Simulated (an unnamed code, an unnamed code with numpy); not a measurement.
# ZnCdTe2: band edges against volume, part 2 of 2

Wanted: the band edges of ZnCdTe2 over a range of volumes. The cell was relaxed beforehand at this level; its volume lies 6.0 % under that of the starting entry.

unnamed code; DFT PBEsol, scalar-relativistic, plane waves, PAW.

So far, gap on the ground-state mesh (eV): step 2 (tight relaxation) 0.713; step 5 (effective masses, V/V0 1.06) 0.546; step 8 (curvature at the band edges, V/V0 1.03) 0.627; step 11 (effective masses, V/V0 0.97) 0.802.

**12. Another volume, V/V0 0.94**

The cell differs from the one that the last finished run ended in (a 7.652 → 7.564 Å, b 7.652 → 7.564 Å, c 7.652 → 7.564 Å).

File input.yaml:

```yaml
crystal:
  lattice:
    - [2.1697981441, 1.2527335426, 7.1369887569]
    - [-2.1697981441, 1.2527335426, 7.1369887569]
    - [0.0, -2.5054670851, 7.1369887569]
  atoms:
    - { symbol: Zn, position: [0.4993356644, 0.4993356644, 0.4993356644] }
    - { symbol: Cd, position: [0.0016247096, 0.0016247096, 0.0016247096] }
    - { symbol: Te, position: [0.1295802743, 0.1295802743, 0.1295802743] }
    - { symbol: Te, position: [0.6194593517, 0.6194593517, 0.6194593517] }
kpoints:
  mp_grid: { grid: [9, 9, 9] }
hamiltonian:
  xc: pbesol
scf:
  occupations: { method: gaussian, width: 0.02 }
output:
  forces: true
  stress: true
  eigenvalues: true
  write_density: true
  write_potential: true
  elf: true
  volumetric_format: npy
relax:
  adjacent_minimum: "off"
  f_tol: 0.001
  max_steps: 60
  cell: { stress_tol: 0.02, fix: [volume] }
```

Command:

```sh
dft run input.yaml --threads 4 --pin off --max-ram 8192MiB --backend cpu --events-out ev --progress --plain --runs-dir out
```

The job ended after 48 s (4 threads of Arm Neoverse V2, shared host; peak memory 0.65 GiB).

Step by step:

| step | energy less that of the first step (eV) | largest force component (eV/Å) | pressure (GPa) | volume (Å³) |
| --- | --- | --- | --- | --- |
| 1 | 0.0000 | 0.0704 | 3.25 | 116.40 |
| 2 | -0.0003 | 0.0930 | 3.15 | 116.40 |
| 3 | -0.0013 | 0.0029 | 3.19 | 116.40 |
| 4 | -0.0013 | 0.0007 | 3.19 | 116.40 |
| 5* | -0.0013 | 0.0007 | 3.19 | 116.40 |

Relaxation steps marked * repeat the geometry before them on a plane-wave basis chosen anew for their cell, so energy and pressure can jump there.

Forces are held to the 6 operations that the run works with; a distortion that breaks them can't arise in this run.

| conventional cell, symmetrised | before | after | change |
| --- | --- | --- | --- |
| a (Å) | 4.340 | 4.334 | -0.1 % |
| b (Å) | 4.340 | 4.334 | -0.1 % |
| c (Å) | 21.411 | 21.466 | +0.3 % |
| volume (Å³/atom) | 29.10 | 29.10 | +0.0 % |

The atoms that moved most (Å, as changes of fractional coordinates times the final cell):

| atom | dx | dy | dz | length |
| --- | --- | --- | --- | --- |
| Cd2 | 0.000 | 0.000 | 0.014 | 0.014 |
| Te4 | 0.000 | 0.000 | -0.010 | 0.010 |
| Zn1 | 0.000 | 0.000 | -0.009 | 0.009 |
| Te3 | 0.000 | 0.000 | 0.005 | 0.005 |

Final coordinates:

```cif
data_structure
_symmetry_space_group_name_H-M 'P 1'
_symmetry_Int_Tables_number 1
_cell_length_a 7.5803
_cell_length_b 7.5803
_cell_length_c 7.5803
_cell_angle_alpha 33.222
_cell_angle_beta 33.222
_cell_angle_gamma 33.222
_cell_volume 116.40
loop_
_atom_site_label
_atom_site_type_symbol
_atom_site_fract_x
_atom_site_fract_y
_atom_site_fract_z
_atom_site_occupancy
Zn1 Zn 0.49893 0.49893 0.49893 1
Cd2 Cd 0.00228 0.00228 0.00228 1
Te3 Te 0.12982 0.12982 0.12982 1
Te4 Te 0.61897 0.61897 0.61897 1
```

The relaxation ends with a largest force component of 7.2e-4 eV/Å.

**13. Bands over the whole zone, V/V0 0.94**

File input.yaml:

```yaml
crystal:
  lattice:
    - [2.1670047389, 1.2511207693, 7.1554006699]
    - [-2.1670047389, 1.2511207693, 7.1554006699]
    - [0.0, -2.5022415386, 7.1554006699]
  atoms:
    - { symbol: Zn, position: [0.4989269283, 0.4989269283, 0.4989269283] }
    - { symbol: Cd, position: [0.002278603, 0.002278603, 0.002278603] }
    - { symbol: Te, position: [0.129821355, 0.129821355, 0.129821355] }
    - { symbol: Te, position: [0.6189731137, 0.6189731137, 0.6189731137] }
kpoints:
  mp_grid: { grid: [9, 9, 9] }
  band_path:
    path:
      - [[0.0, 0.0, 0.0], [-0.5, -0.5, -0.5], [-0.5, -0.18704831, -0.81295169]]
      - [[-0.18704831, 0.18704831, -0.5], [0.0, 0.0, -0.5], [0.0, 0.0, 0.0], [0.0, 0.34352416, -0.34352416]]
      - [[-0.34352416, 0.0, -0.65647584], [-0.5, 0.0, -0.5], [0.0, 0.0, 0.0]]
    npoints: 8
hamiltonian:
  xc: pbesol
scf:
  occupations: { method: gaussian, width: 0.01 }
  n_extra_bands: 10
output:
  eigenvalues: true
  boltztrap: { nscf_kmesh: [12, 12, 12] }
checkpoint:
  read: start.run
  write: ck
  compress: false
  write_wavefunctions: false
  write_every: 100000
```

Elapsed: 28 s, on 4 threads; peak memory 0.74 GiB.

**14. Effective masses, V/V0 0.94**

input.yaml, the sections that differ from step 13:

```yaml
kpoints:
  mp_grid: { grid: [9, 9, 9] }
output:
  eigenvalues: true
  eigenstates:
    kpoints:
      - [0.0, 0.0, 0.0]
      - [0.002759116, -0.002759116, 0.0]
      - [0.001592976, 0.001592976, -0.003185953]
      - [0.009110539, 0.009110539, 0.009110539]
      - [0.003077394, -0.000824585, -0.002252809]
      - [0.000824585, -0.003077394, 0.002252809]
      - [0.008393114, 0.004491134, 0.006442124]
      - [-0.004491134, -0.008393114, -0.006442124]
      [... 151 more points cut here ...]
# crystal, hamiltonian, scf, checkpoint: as in step 13
```

It took 23 s on 4 threads; peak memory 0.69 GiB.

At V/V0 = 0.94 the gap is 0.90 eV, from Γ to Γ, against 0.80 eV (Γ to Γ) at 0.97.

**15. Another volume, V/V0 0.9**

The cell differs from the one that the last finished run ended in (a 7.580 → 7.455 Å, b 7.580 → 7.455 Å, c 7.580 → 7.455 Å).

File input.yaml:

```yaml
crystal:
  lattice:
    - [2.1385736855, 1.234706093, 7.0342839915]
    - [-2.1385736855, 1.234706093, 7.0342839915]
    - [0.0, -2.469412186, 7.0342839915]
  atoms:
    - { symbol: Zn, position: [0.4993356644, 0.4993356644, 0.4993356644] }
    - { symbol: Cd, position: [0.0016247096, 0.0016247096, 0.0016247096] }
    - { symbol: Te, position: [0.1295802743, 0.1295802743, 0.1295802743] }
    - { symbol: Te, position: [0.6194593517, 0.6194593517, 0.6194593517] }
kpoints:
  mp_grid: { grid: [9, 9, 9] }
hamiltonian:
  xc: pbesol
scf:
  occupations: { method: gaussian, width: 0.02 }
output:
  forces: true
  stress: true
  eigenvalues: true
relax:
  adjacent_minimum: "off"
  f_tol: 0.001
  max_steps: 60
  cell: { stress_tol: 0.02, fix: [volume] }
```

It took 53 s on 4 threads; peak memory 0.64 GiB.

The relaxation ends with a largest force component of 4.0e-4 eV/Å.

**16. Band mesh and path, V/V0 0.9**

File input.yaml:

```yaml
crystal:
  lattice:
    - [2.1332247382, 1.2316178768, 7.0696044023]
    - [-2.1332247382, 1.2316178768, 7.0696044023]
    - [0.0, -2.4632357537, 7.0696044023]
  atoms:
    - { symbol: Zn, position: [0.4986688977, 0.4986688977, 0.4986688977] }
    - { symbol: Cd, position: [0.0027979322, 0.0027979322, 0.0027979322] }
    - { symbol: Te, position: [0.1299628476, 0.1299628476, 0.1299628476] }
    - { symbol: Te, position: [0.6185703225, 0.6185703225, 0.6185703225] }
kpoints:
  mp_grid: { grid: [9, 9, 9] }
  band_path:
    path:
      - [[0.0, 0.0, 0.0], [-0.5, -0.5, -0.5], [-0.5, -0.18690014, -0.81309986]]
      - [[-0.18690014, 0.18690014, -0.5], [0.0, 0.0, -0.5], [0.0, 0.0, 0.0], [0.0, 0.34345007, -0.34345007]]
      - [[-0.34345007, 0.0, -0.65654993], [-0.5, 0.0, -0.5], [0.0, 0.0, 0.0]]
    npoints: 8
hamiltonian:
  xc: pbesol
scf:
  occupations: { method: gaussian, width: 0.01 }
  n_extra_bands: 10
output:
  eigenvalues: true
  boltztrap: { nscf_kmesh: [12, 12, 12] }
checkpoint:
  read: start.run
  write: ck
  compress: false
  write_wavefunctions: false
  write_every: 100000
```

Run time: 26 s. Hardware: 4 threads; peak memory 0.72 GiB; 1.7 min of CPU time.

**17. Curvature at the band edges, V/V0 0.9**

input.yaml, the sections that differ from step 16:

```yaml
kpoints:
  mp_grid: { grid: [9, 9, 9] }
output:
  eigenvalues: true
  eigenstates:
    kpoints:
      - [0.0, 0.0, 0.0]
      - [0.002716106, -0.002716106, 0.0]
      - [0.001568145, 0.001568145, -0.003136289]
      - [0.0090013, 0.0090013, 0.0090013]
      - [0.003029423, -0.000811731, -0.002217691]
      - [0.000811731, -0.003029423, 0.002217691]
      - [0.008285457, 0.004444303, 0.00636488]
      - [-0.004444303, -0.008285457, -0.00636488]
      [... 151 more points cut here ...]
# crystal, hamiltonian, scf, checkpoint: as in step 16
```

Wall time 22 s (4 threads); peak memory 0.66 GiB; 85 s of CPU time.

At V/V0 = 0.9 the gap is 1.02 eV, from Γ to Γ, against 0.90 eV (Γ to Γ) at 0.94.

**18. Another volume, V/V0 0.85**

The cell differs from the one that the last finished run ended in (a 7.486 → 7.314 Å, b 7.486 → 7.314 Å, c 7.486 → 7.314 Å, α 33.1 → 33.3°, β 33.1 → 33.3°, γ 33.1 → 33.3°).

File input.yaml:

```yaml
crystal:
  lattice:
    - [2.0982135666, 1.2114041675, 6.9015298383]
    - [-2.0982135666, 1.2114041675, 6.9015298383]
    - [0.0, -2.422808335, 6.9015298384]
  atoms:
    - { symbol: Zn, position: [0.4993356644, 0.4993356644, 0.4993356644] }
    - { symbol: Cd, position: [0.0016247096, 0.0016247096, 0.0016247096] }
    - { symbol: Te, position: [0.1295802743, 0.1295802743, 0.1295802743] }
    - { symbol: Te, position: [0.6194593517, 0.6194593517, 0.6194593517] }
kpoints:
  mp_grid: { grid: [9, 9, 9] }
hamiltonian:
  xc: pbesol
scf:
  occupations: { method: gaussian, width: 0.02 }
output:
  forces: true
  stress: true
  eigenvalues: true
relax:
  adjacent_minimum: "off"
  f_tol: 0.001
  max_steps: 60
  cell: { stress_tol: 0.02, fix: [volume] }
```

Run time: 48 s. Hardware: 4 threads; peak memory 0.62 GiB; 3.1 min of CPU time.

The relaxation ends with a largest force component of 1.6e-4 eV/Å.

**19. Bands over the whole zone, V/V0 0.85**

File input.yaml:

```yaml
crystal:
  lattice:
    - [2.0885966289, 1.205851826, 6.9652323125]
    - [-2.0885966289, 1.205851826, 6.9652323125]
    - [0.0, -2.4117036517, 6.9652323126]
  atoms:
    - { symbol: Zn, position: [0.4984130209, 0.4984130209, 0.4984130209] }
    - { symbol: Cd, position: [0.0035420816, 0.0035420816, 0.0035420816] }
    - { symbol: Te, position: [0.1300908679, 0.1300908679, 0.1300908679] }
    - { symbol: Te, position: [0.6179540296, 0.6179540296, 0.6179540296] }
kpoints:
  mp_grid: { grid: [9, 9, 9] }
  band_path:
    path:
      - [[0.0, 0.0, 0.0], [-0.5, -0.5, -0.5], [-0.5, -0.18664804, -0.81335196]]
      - [[-0.18664804, 0.18664804, -0.5], [0.0, 0.0, -0.5], [0.0, 0.0, 0.0], [0.0, 0.34332402, -0.34332402]]
      - [[-0.34332402, 0.0, -0.65667598], [-0.5, 0.0, -0.5], [0.0, 0.0, 0.0]]
    npoints: 8
hamiltonian:
  xc: pbesol
scf:
  occupations: { method: gaussian, width: 0.01 }
  n_extra_bands: 10
output:
  eigenvalues: true
  boltztrap: { nscf_kmesh: [12, 12, 12] }
checkpoint:
  read: start.run
  write: ck
  compress: false
  write_wavefunctions: false
  write_every: 100000
```

Elapsed: 24 s, on 4 threads; peak memory 0.69 GiB.

Electronic bands along the path, in eV, zero at the Fermi level of the run; v1 is the highest filled band, c1 the lowest empty one:

| point | v4 | v3 | v2 | v1 | c1 | c2 | c3 | c4 |
| --- | --- | --- | --- | --- | --- | --- | --- | --- |
| Γ | -1.94 | -0.92 | -0.60 | -0.60 | 0.60 | 1.43 | 3.47 | 3.50 |
| halfway | -1.85 | -1.85 | -0.78 | -0.78 | 0.98 | 1.97 | 3.62 | 3.70 |
| T | -1.71 | -1.71 | -0.98 | -0.98 | 1.05 | 2.20 | 3.89 | 3.89 |
| halfway | -3.37 | -3.10 | -2.38 | -1.96 | 2.19 | 2.71 | 3.02 | 3.65 |
| H2 | -4.53 | -4.01 | -2.90 | -2.80 | 2.02 | 2.15 | 4.38 | 4.72 |
| jump to H0 | -4.53 | -4.01 | -2.90 | -2.80 | 2.02 | 2.15 | 4.38 | 4.72 |
| halfway | -4.36 | -4.03 | -3.21 | -2.77 | 3.10 | 3.30 | 3.52 | 4.13 |
| L | -3.88 | -3.72 | -3.09 | -2.30 | 1.51 | 2.50 | 3.79 | 4.02 |
| halfway | -3.43 | -2.59 | -1.78 | -1.58 | 1.88 | 2.61 | 2.95 | 4.61 |
| Γ | -1.94 | -0.92 | -0.60 | -0.60 | 0.60 | 1.43 | 3.47 | 3.50 |
| halfway | -3.88 | -3.27 | -2.55 | -1.29 | 2.38 | 3.28 | 3.61 | 3.97 |
| S0 | -4.65 | -3.96 | -3.03 | -2.76 | 1.80 | 3.06 | 3.44 | 4.83 |
| jump to S2 | -4.65 | -3.96 | -3.03 | -2.76 | 1.80 | 3.06 | 3.44 | 4.83 |
| halfway | -4.13 | -3.30 | -2.73 | -2.23 | 1.33 | 2.02 | 2.63 | 3.56 |
| F | -3.48 | -3.47 | -1.97 | -1.71 | 0.95 | 1.18 | 1.52 | 4.17 |
| halfway | -3.55 | -2.81 | -1.46 | -1.22 | 1.35 | 2.07 | 3.88 | 4.28 |
| Γ | -1.94 | -0.92 | -0.60 | -0.60 | 0.60 | 1.43 | 3.47 | 3.50 |

The path shows a direct gap of 1.20 eV (valence top at Γ, conduction bottom at Γ).

**20. Effective masses, V/V0 0.85**

input.yaml, the sections that differ from step 19:

```yaml
kpoints:
  mp_grid: { grid: [9, 9, 9] }
output:
  eigenvalues: true
  eigenstates:
    kpoints:
      - [0.0, 0.0, 0.0]
      - [0.002659284, -0.002659284, 0.0]
      - [0.001535338, 0.001535338, -0.003070676]
      - [0.008868409, 0.008868409, 0.008868409]
      - [0.002966046, -0.00079475, -0.002171296]
      - [0.00079475, -0.002966046, 0.002171296]
      - [0.00815131, 0.004390515, 0.006270912]
      - [-0.004390515, -0.00815131, -0.006270912]
      [... 151 more points cut here ...]
# crystal, hamiltonian, scf, checkpoint: as in step 19
```

Elapsed: 20 s, on 4 threads; peak memory 0.65 GiB.

Principal masses from central differences at 0.008 and 0.03 1/Å; none where several bands meet, where no mass tensor could be fitted or where the gap at the point is too small for a parabola. Band extrema:

| band | point | k1 | k2 | k3 | valleys in the zone | degeneracy | E - E_VBM (eV) | direct gap there (eV) | m1 (m_e) | m2 (m_e) | m3 (m_e) | DOS mass of one valley (m_e) | conductivity mass (m_e) | non-parabolicity (1/eV) |
| --- | --- | --- | --- | --- | --- | --- | --- | --- | --- | --- | --- | --- | --- | --- |
| conduction | Γ | 0 | 0 | 0 | 1 | 1 | 1.195 | 1.195 | 0.0974 | 0.0974 | 0.134 | 0.108 | 0.107 | 0.99 |
| conduction | F | 0 | -0.5 | -0.5 | 3 | 1 | 1.544 | 2.653 | 0.149 | 0.23 | 7.12 | 0.625 | 0.268 | - |
| valence | Γ | 0 | 0 | 0 | 1 | 2 | 0 | 1.195 | - | - | - | - | - | - |

At V/V0 = 0.85 the gap is 1.20 eV, from Γ to Γ, against 1.02 eV (Γ to Γ) at 0.9.

**21. The series**

This step: DFT PBEsol, scalar-relativistic, plane waves, PAW (unnamed code with numpy post-processing).

Series, by row:

| V/V0 | pressure (GPa) | gap (eV) | VBM | CBM | electron conductivity mass (m_e) | hole conductivity mass (m_e) |
| --- | --- | --- | --- | --- | --- | --- |
| 1.06 | -2.27 | 0.5458 | Γ | Γ | 0.0543 | 0.651 |
| 1.03 | -1.23 | 0.6274 | Γ | Γ | 0.0611 | 0.623 |
| 0.97 | 1.46 | 0.8021 | Γ | Γ | 0.0753 | 0.565 |
| 0.94 | 3.19 | 0.895 | Γ | Γ | 0.0828 | 0.537 |
| 0.9 | 6.01 | 1.024 | Γ | Γ | 0.0933 | 0.501 |
| 0.85 | 10.59 | 1.195 | Γ | Γ | 0.107 | 0.459 |

Table of gap by pressure:

| pressure (GPa) | gap (eV) |
| --- | --- |
| -2.27 | 0.546 |
| -1.23 | 0.627 |
| 1.46 | 0.802 |
| 3.19 | 0.895 |
| 6.01 | 1.02 |
| 10.59 | 1.20 |

**22. Results**

```
V/V0, first and last                             : 1.06 and 0.85
pressure (GPa), first and last                   : -2.27 and 10.59
gap (eV), first and last                         : 0.5458 and 1.195
electron conductivity mass (m_e), first and last : 0.0543 and 0.107
hole conductivity mass (m_e), first and last     : 0.651 and 0.459
```

A parabola through the 4 points from -2.3 to 3.2 GPa with the conduction minimum at Γ gives a gap of 0.71 eV and a slope of 66 meV/GPa at zero pressure. The gap opens with pressure over the whole range. A real crystal may change phase within this range. Semilocal functionals usually give gaps that are too small, and light masses that are too light along with them. Spin–orbit coupling is left out, which can shift and split bands of the heavier elements.

[Launcher and loader lines and one remark on files are left out of these logs.]

[Logs are printed without paths, hosts, clocks, repeated set-up lines and the standing remarks that a program may print on its own settings, such as how far it seeks lower states.]

[Hosts, paths, dates, database ids (printed as entryN), source tags and the programs' standing remarks are cut or masked in the printed files.]
